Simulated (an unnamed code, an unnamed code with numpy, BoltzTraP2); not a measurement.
**Strain and the band edges of RbCl**

Aim: how do the band edges of RbCl move and split under small strains? The cell was relaxed beforehand at this level; its volume lies 11.1 % under that of the starting entry.

Calculated with the unnamed code; DFT LDA, scalar-relativistic, plane waves, PAW.

This is a report of a sequence of runs, with most program output left out.

### Step 1. The structure

The structure is cubic, space group Pm-3m (No. 221). The conventional cell has a = 3.785 Å, b = 3.785 Å, c = 3.785 Å, α = 90.00°, β = 90.00°, γ = 90.00°. Nearest to Rb lie 8 Cl at 3.28 Å. Nearest to Cl lie 8 Rb at 3.28 Å. Farther neighbours and most contacts between anions are not listed.

### Step 2. Tighter thresholds

The runs that follow take small differences, which need a base closer to rest than an ordinary relaxation gives.

File input.yaml:

```yaml
crystal:
  lattice:
    - [3.7846844794, 0.0, 0.0]
    - [0.0, 3.7846844794, 0.0]
    - [0.0, 0.0, 3.7846844794]
  atoms:
    - { symbol: Rb, position: [0.0, 0.0, 0.0] }
    - { symbol: Cl, position: [0.5, 0.5, 0.5] }
kpoints:
  mp_grid: { grid: [6, 6, 6] }
hamiltonian:
  xc: lda
scf:
  occupations: { method: fixed }
output:
  forces: true
  stress: true
  eigenvalues: true
relax:
  adjacent_minimum: "off"
  f_tol: 0.001
  max_steps: 60
  cell: { stress_tol: 0.01 }
```

Launch:

```bash
$ dft run input.yaml --threads 2 --pin off --max-ram 5120MiB --backend cpu --events-out ev --progress --plain --runs-dir out
```

Elapsed: 1 s, on 2 threads of Arm Neoverse V2, shared host; peak memory 0.28 GiB; 1.8 s of CPU time.

Little changed from the start: no atom moved by 0.005 Å and no cell edge by 0.1 %.

Numbers from this step:

```yaml
free_energy: -4218.7514 eV
pressure: 0.007741 GPa
energy_per_atom: -2109.3757 eV
volume_per_atom: 27.11 Å³
vbm_k: 0, -0.5, -0.5
cbm_k: 0, 0, 0
gap_on_the_ground_state_mesh: 5.103 eV
direct_gap_on_the_ground_state_mesh: 5.175 eV
```

### Step 3. Effective masses

Central differences along 13 directions give the curvature at each extremum. Two step lengths are used, which the caption names.

input.yaml, the sections that differ from step 2:

```yaml
scf:
  occupations: { method: gaussian, width: 0.01 }
  n_extra_bands: 8
output:
  eigenvalues: true
  eigenstates:
    kpoints:
      - [0.0, 0.0, 0.0]
      - [0.00481881, 0.0, 0.0]
      - [0.0, 0.00481881, 0.0]
      - [0.0, 0.0, 0.00481881]
      - [0.003407413, 0.003407413, 0.0]
      - [0.003407413, -0.003407413, 0.0]
      - [0.003407413, 0.0, 0.003407413]
      - [0.003407413, 0.0, -0.003407413]
      [... 204 more points cut here ...]
checkpoint:
  read: start.run
  write: ck
  compress: false
  write_wavefunctions: false
  write_every: 100000
# crystal, kpoints, hamiltonian: as in step 2
# relax: removed
```

Elapsed: 3.4 s, on 2 threads; peak memory 0.32 GiB.

This step gave:

```
gap                             : 5.103 eV
least direct gap at the extrema : 5.175 eV
```

Principal masses from central differences at 0.008 and 0.03 1/Å; none where several bands meet, where no mass tensor could be fitted or where the gap at the point is too small for a parabola. Band extrema:

| band | point | k1 | k2 | k3 | valleys in the zone | degeneracy | E - E_VBM (eV) | direct gap there (eV) | m1 (m_e) | m2 (m_e) | m3 (m_e) | DOS mass of one valley (m_e) | conductivity mass (m_e) | non-parabolicity (1/eV) |
| --- | --- | --- | --- | --- | --- | --- | --- | --- | --- | --- | --- | --- | --- | --- |
| conduction | Γ | 0 | 0 | 0 | 1 | 1 | 5.103 | 5.175 | 0.34 | 0.34 | 0.34 | 0.34 | 0.34 | - |
| conduction | M | 0 | -0.5 | -0.5 | 3 | 1 | 5.944 | 5.944 | 0.378 | 0.603 | 0.603 | 0.516 | 0.503 | - |
| valence | M | 0 | -0.5 | -0.5 | 3 | 1 | 0 | 5.944 | 0.515 | 3.66 | 3.66 | 1.9 | 1.2 | - |
| valence | Γ | 0 | 0 | 0 | 1 | 3 | -0.0719 | 5.175 | - | - | - | - | - | - |

The refined gap is 5.103 eV, within a few meV of the value on the ground-state mesh.

### Step 4. Strained cell: uniform, +0.5 %

Uniform scaling of the cell gives the volume potentials and the stiffness against it.

The cell differs from the one that the last finished run ended in (a 3.785 → 3.804 Å, b 3.785 → 3.804 Å, c 3.785 → 3.804 Å).

File input.yaml:

```yaml
crystal:
  lattice:
    - [3.8036079018, 0.0, 0.0]
    - [0.0, 3.8036079018, 0.0]
    - [0.0, 0.0, 3.8036079018]
  atoms:
    - { symbol: Rb, position: [0.0, 0.0, 0.0] }
    - { symbol: Cl, position: [0.5, 0.5, 0.5] }
kpoints:
  mp_grid: { grid: [6, 6, 6] }
hamiltonian:
  xc: lda
scf:
  occupations: { method: gaussian, width: 0.01 }
  n_extra_bands: 6
output:
  forces: true
  stress: true
  eigenvalues: true
  eigenstates:
    kpoints: [[0.0, 0.0, 0.0], [0.0, 0.5, 0.5], [0.5, 0.0, 0.5], [0.5, 0.5, 0.0]]
  write_potential: true
  volumetric_format: npy
```

Wall time 0.73 s (2 threads); peak memory 0.31 GiB.

From the run's Fermi level; bands 1 to 8 are filled. Levels at the listed points:

| k1 | k2 | k3 | band 6 (eV) | band 7 (eV) | band 8 (eV) | band 9 (eV) | band 10 (eV) | band 11 (eV) |
| --- | --- | --- | --- | --- | --- | --- | --- | --- |
| 0 | 0 | 0 | -2.587 | -2.587 | -2.587 | 2.511 | 3.312 | 3.312 |
| 0 | 0.5 | 0.5 | -3.431 | -3.431 | -2.511 | 3.421 | 4.264 | 6.236 |
| 0.5 | 0 | 0.5 | -3.431 | -3.431 | -2.511 | 3.421 | 4.264 | 6.236 |
| 0.5 | 0.5 | 0 | -3.431 | -3.431 | -2.511 | 3.421 | 4.264 | 6.236 |

The pressure is -0.38 GPa.

The run ends at a pressure of -0.38 GPa.

### Step 5. Strained cell: uniform, -0.5 %

The same strain reversed: the difference of the two runs gives the linear term.

The cell differs from the one that the last finished run ended in (a 3.804 → 3.766 Å, b 3.804 → 3.766 Å, c 3.804 → 3.766 Å).

input.yaml: that of step 4 with these lines changed.

```diff
@@ -2,5 +2,5 @@
   lattice:
-    - [3.8036079018, 0.0, 0.0]
-    - [0.0, 3.8036079018, 0.0]
-    - [0.0, 0.0, 3.8036079018]
+    - [3.765761057, 0.0, 0.0]
+    - [0.0, 3.765761057, 0.0]
+    - [0.0, 0.0, 3.765761057]
   atoms:
```

Wall time 0.72 s (2 threads); peak memory 0.31 GiB.

From the run's Fermi level; bands 1 to 8 are filled. Levels at the listed points:

| k1 | k2 | k3 | band 6 (eV) | band 7 (eV) | band 8 (eV) | band 9 (eV) | band 10 (eV) | band 11 (eV) |
| --- | --- | --- | --- | --- | --- | --- | --- | --- |
| 0 | 0 | 0 | -2.66 | -2.66 | -2.66 | 2.593 | 3.191 | 3.191 |
| 0 | 0.5 | 0.5 | -3.525 | -3.525 | -2.593 | 3.363 | 4.221 | 6.18 |
| 0.5 | 0 | 0.5 | -3.525 | -3.525 | -2.593 | 3.363 | 4.221 | 6.18 |
| 0.5 | 0.5 | 0 | -3.525 | -3.525 | -2.593 | 3.363 | 4.221 | 6.18 |

The pressure is 0.43 GPa.

The run ends at a pressure of 0.43 GPa.

### Step 6. Strained cell: along z, +0.5 %

A stretch along z lowers the symmetry: it can split degenerate edges and shift valleys on the z axis against those on x and y.

The cell differs from the one that the last finished run ended in (a 3.766 → 3.785 Å, b 3.766 → 3.785 Å, c 3.766 → 3.804 Å).

input.yaml: that of step 5 with these lines changed.

```diff
@@ -2,5 +2,5 @@
   lattice:
-    - [3.765761057, 0.0, 0.0]
-    - [0.0, 3.765761057, 0.0]
-    - [0.0, 0.0, 3.765761057]
+    - [3.7846844794, 0.0, 0.0]
+    - [0.0, 3.7846844794, 0.0]
+    - [0.0, 0.0, 3.8036079018]
   atoms:
```

It took 1.2 s on 2 threads; peak memory 0.31 GiB; 2.1 s of CPU time.

From the run's Fermi level; bands 1 to 8 are filled. Levels at the listed points:

| k1 | k2 | k3 | band 6 (eV) | band 7 (eV) | band 8 (eV) | band 9 (eV) | band 10 (eV) | band 11 (eV) |
| --- | --- | --- | --- | --- | --- | --- | --- | --- |
| 0 | 0 | 0 | -2.631 | -2.607 | -2.607 | 2.534 | 3.259 | 3.28 |
| 0 | 0.5 | 0.5 | -3.471 | -3.458 | -2.534 | 3.396 | 4.262 | 6.224 |
| 0.5 | 0 | 0.5 | -3.471 | -3.458 | -2.534 | 3.396 | 4.262 | 6.224 |
| 0.5 | 0.5 | 0 | -3.469 | -3.469 | -2.557 | 3.405 | 4.215 | 6.176 |

At this level the gap is 5.07 eV on the k-mesh of the self-consistent run, which can miss the band edges.

### Step 7. Strained cell: along z, -0.5 %

The opposite sign, so that central differences cancel the even orders.

The cell differs from the one that the last finished run ended in (c 3.804 → 3.766 Å).

input.yaml: that of step 6 with these lines changed.

```diff
@@ -4,3 +4,3 @@
     - [0.0, 3.7846844794, 0.0]
-    - [0.0, 0.0, 3.8036079018]
+    - [0.0, 0.0, 3.765761057]
   atoms:
```

Elapsed: 1.1 s, on 2 threads; peak memory 0.31 GiB; 2.1 s of CPU time.

From the run's Fermi level; bands 1 to 8 are filled. Levels at the listed points:

| k1 | k2 | k3 | band 6 (eV) | band 7 (eV) | band 8 (eV) | band 9 (eV) | band 10 (eV) | band 11 (eV) |
| --- | --- | --- | --- | --- | --- | --- | --- | --- |
| 0 | 0 | 0 | -2.651 | -2.651 | -2.627 | 2.557 | 3.214 | 3.236 |
| 0 | 0.5 | 0.5 | -3.51 | -3.496 | -2.581 | 3.378 | 4.212 | 6.162 |
| 0.5 | 0 | 0.5 | -3.51 | -3.496 | -2.581 | 3.378 | 4.212 | 6.162 |
| 0.5 | 0.5 | 0 | -3.498 | -3.498 | -2.557 | 3.369 | 4.26 | 6.232 |

The run ends at a pressure of 0.14 GPa.

### Step 8. Strained cell: shear along [111], +0.5 %

A shear along [111] gives the trigonal potential and C44.

The cell differs from the one that the last finished run ended in (c 3.766 → 3.785 Å, α 90.0 → 89.4°, β 90.0 → 89.4°, γ 90.0 → 89.4°).

input.yaml: that of step 7 with these lines changed.

```diff
@@ -2,5 +2,5 @@
   lattice:
-    - [3.7846844794, 0.0, 0.0]
-    - [0.0, 3.7846844794, 0.0]
-    - [0.0, 0.0, 3.765761057]
+    - [3.7846844794, 0.0189234224, 0.0189234224]
+    - [0.0189234224, 3.7846844794, 0.0189234224]
+    - [0.0189234224, 0.0189234224, 3.7846844794]
   atoms:
```

Elapsed: 0.98 s, on 2 threads; peak memory 0.31 GiB; 1.8 s of CPU time.

From the run's Fermi level; bands 1 to 8 are filled. Levels at the listed points:

| k1 | k2 | k3 | band 6 (eV) | band 7 (eV) | band 8 (eV) | band 9 (eV) | band 10 (eV) | band 11 (eV) |
| --- | --- | --- | --- | --- | --- | --- | --- | --- |
| 0 | 0 | 0 | -2.625 | -2.623 | -2.623 | 2.551 | 3.254 | 3.254 |
| 0 | 0.5 | 0.5 | -3.49 | -3.465 | -2.551 | 3.392 | 4.244 | 6.206 |
| 0.5 | 0 | 0.5 | -3.49 | -3.465 | -2.551 | 3.392 | 4.244 | 6.206 |
| 0.5 | 0.5 | 0 | -3.49 | -3.465 | -2.551 | 3.392 | 4.244 | 6.206 |

The run ends at a pressure of 0.02 GPa.

### Step 9. Strained cell: shear along [111], -0.5 %

The cell differs from the one that the last finished run ended in (α 89.4 → 90.6°, β 89.4 → 90.6°, γ 89.4 → 90.6°).

input.yaml, the sections that differ from step 8:

```yaml
crystal:
  lattice:
    - [3.7846844794, -0.0189234224, -0.0189234224]
    - [-0.0189234224, 3.7846844794, -0.0189234224]
    - [-0.0189234224, -0.0189234224, 3.7846844794]
  atoms:
    - { symbol: Rb, position: [0.0, 0.0, 0.0] }
    - { symbol: Cl, position: [0.5, 0.5, 0.5] }
# kpoints, hamiltonian, scf, output: as in step 8
```

Elapsed: 0.99 s, on 2 threads; peak memory 0.31 GiB; 1.8 s of CPU time.

From the run's Fermi level; bands 1 to 8 are filled. Levels at the listed points:

| k1 | k2 | k3 | band 6 (eV) | band 7 (eV) | band 8 (eV) | band 9 (eV) | band 10 (eV) | band 11 (eV) |
| --- | --- | --- | --- | --- | --- | --- | --- | --- |
| 0 | 0 | 0 | -2.625 | -2.625 | -2.62 | 2.551 | 3.254 | 3.254 |
| 0 | 0.5 | 0.5 | -3.49 | -3.464 | -2.551 | 3.392 | 4.243 | 6.203 |
| 0.5 | 0 | 0.5 | -3.49 | -3.464 | -2.551 | 3.392 | 4.243 | 6.203 |
| 0.5 | 0.5 | 0 | -3.49 | -3.464 | -2.551 | 3.392 | 4.243 | 6.203 |

The run ends at a pressure of 0.02 GPa.

### Step 10. Deformation potentials

Levels of different cells share no zero. Differences between bands need none; single edges are taken against the potential at the nuclei and a deep semicore band.

This step: DFT LDA, scalar-relativistic, plane waves, PAW (unnamed code with numpy post-processing).

This step gave:

```yaml
bulk_modulus: 26.9 GPa
conduction_volume_potential: -3.906 eV, from the deepest semicore band
valence_volume_potential: 1.561 eV, from the deepest semicore band
c11: 52.6 GPa
c12: 14.1 GPa
c44: 13.4 GPa
volume_deformation_potential_of_the_gap: -5.467 eV, dE_gap/dlnV
pressure_coefficient_of_the_gap: 203.1 meV/GPa
```

Central differences at +-0.005; hydro per unit volume strain; trig: xy = yz = xz; mean over a degenerate set; potential at the nuclei: smooth potential under a Gaussian of 0.2 Å, mean over atoms; neither reference gives absolute potentials. Deformation, by row:

| strain | band | point | kx (Å⁻¹) | ky (Å⁻¹) | kz (Å⁻¹) | dE/d(strain), from the electrostatic potential at the nuclei (eV) | the same from the deepest semicore band (eV) | lowest branch less the mean (eV) | highest branch less the mean (eV) |
| --- | --- | --- | --- | --- | --- | --- | --- | --- | --- |
| hydro | conduction | Γ | 0 | 0 | 0 | -4.673 | -3.906 | - | - |
| hydro | valence | M | 0 | -0.83 | -0.83 | 0.794 | 1.561 | - | - |
| zz | conduction | Γ | 0 | 0 | 0 | -4.674 | -3.903 | - | - |
| zz | valence | M | 0 | -0.83 | -0.83 | 2.342 | 3.113 | - | - |
| zz | valence | M | -0.83 | -0.83 | 0 | -2.315 | -1.544 | - | - |
| trig | conduction | Γ | 0 | 0 | 0 | 0.007 | 0.009 | - | - |
| trig | valence | M | 0 | -0.83 | -0.83 | -0.005 | -0.003 | - | - |

One per cent more volume, by uniform scaling, moves the gap of 5.10 eV by -55 meV.

### Step 11. What came out

| Item | Value |
| --- | --- |
| bulk modulus | 26.9 GPa |
| conduction volume potential | -3.906 eV, from the deepest semicore band |
| valence volume potential | 1.561 eV, from the deepest semicore band |
| C11 | 52.6 GPa |
| C12 | 14.1 GPa |
| C44 | 13.4 GPa |
| volume deformation potential of the gap | -5.467 eV, dE_gap/dlnV |
| pressure coefficient of the gap | 203.1 meV/GPa |

What this shows: The gap changes by -5.47 eV per unit of uniform volume strain, and by 203 meV per GPa of hydrostatic pressure. Uniform shrinking of the cell opens the gap. Differences between bands need no reference. Shifts of a single edge depend on the reference, and neither one used here is absolute. Spin–orbit coupling is left out, which can shift and split bands of the heavier elements.

[Launcher and loader lines and one remark on files are left out of these logs.]

[Logs are printed without paths, hosts, clocks, repeated set-up lines and the standing remarks that a program may print on its own settings, such as how far it seeks lower states.]

[Hosts, paths, dates, database ids (printed as entryN), source tags and the programs' standing remarks are cut or masked in the printed files.]
